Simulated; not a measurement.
## SnTe (Fm-3m): heat capacity C_V against temperature, fitted and tested on a withheld row

The database entry behind the starting cell differs from later determinations by our own check (about 0.3 % short), so it need not match the best structure at ambient conditions.

System: SnTe (Fm-3m), 1 Sn and 1 Te in the cell. Cell as run: a = 4.446, b = 4.446, c = 4.446 Å, angles 60.0, 60.0, 60.0°, 2 atoms. From the study “Lattice dynamics of SnTe (Fm-3m)”.

Method: DFT PBEsol, scalar-relativistic, plane waves, PAW; PAW set soft_1. Settings shared by all rows: cutoff 420 eV, 12×12×12 k-mesh, 4×4×4 q-mesh, Gaussian occupations, smearing width 0.01 eV, PAW set soft 1. The program's warnings: eigensolver not converged. Without the field, the optical modes at Γ form one degenerate level at 27 cm⁻¹. Spin-orbit coupling is left out, which can matter for the heavy elements here. A phonon run warned that its eigensolver left some bands unconverged in a pass. These are harmonic frequencies at zero temperature: anharmonic shifts, linewidths and thermal expansion are left out.

Harmonic thermodynamic functions per atom, from the density of states. Interpolated from a 4×4×4 q mesh.

The table, with one value held back:

```
temperature (K)  heat capacity C_V (J/mol-atom/K)
              0                              0.00
             50                             16.34
            100                             22.21
            200                             24.21
            300                             24.61
            400                             24.76
            500                             24.82
            600                             24.86
            700                             24.88
            800                             24.90
            900                             24.90
           1000                                 ?
```

Choose a law, fit it, and give the withheld heat capacity C_V (temperature = 1000 K).

**Law.** At high temperature the harmonic heat capacity approaches 3R as C_V = 3R (1 − Θ²/20T² + b/T⁴), a parabola in 1/T², with Θ the second-moment Debye temperature. Only rows above 0.85 × 3R are used. In symbols, C_V = c0 + c1 w + c2 w², w = 10⁴/T², with heat capacity C_V in J/mol-atom/K.

**Fit.** Least squares on 9 rows gives c0 = 24.9418, c1 = -2.9939 and c2 = 0.26205.

```
temperature (K)         w  computed     fit  computed − fit
            100         1     22.21  22.210           0.000
            200      0.25     24.21  24.210           0.000
            300   0.11111     24.61  24.612          -0.002
            400    0.0625     24.76  24.756           0.004
            500      0.04     24.82  24.822          -0.002
            600  0.027778     24.86  24.859           0.001
            700  0.020408     24.88  24.881          -0.001
            800  0.015625     24.90  24.895           0.005
            900  0.012346     24.90  24.905          -0.005
```

The intercept, 24.94, stands against 3R = 24.94 J/(mol K). From the linear term, Θ = √(−20 × 10⁴ c1 / c0) = 155 K.

**Prediction.** At temperature = 1000 K, w = 0.01, so the law predicts 24.912 J/mol-atom/K. The computed value is 24.91 J/mol-atom/K, within one unit of its last digit of the prediction. The row lies beyond the fitted rows, so this is an extrapolation. The miss is of the size of the rounding of the printed values.

Run time: 6.2 min on 4 threads of Arm Neoverse V2, shared host (DFPT phonons, PBEsol, SnTe, 2 atoms, k-mesh 12×12×12, cutoff 420 eV, q-mesh 4×4×4).

[Logs are printed without paths, hosts, clocks, repeated set-up lines and the standing remarks that a program may print on its own settings, such as how far it seeks lower states.]

[Hosts, paths, dates, database ids (printed as entryN), source tags and the programs' standing remarks are cut or masked in the printed files.]
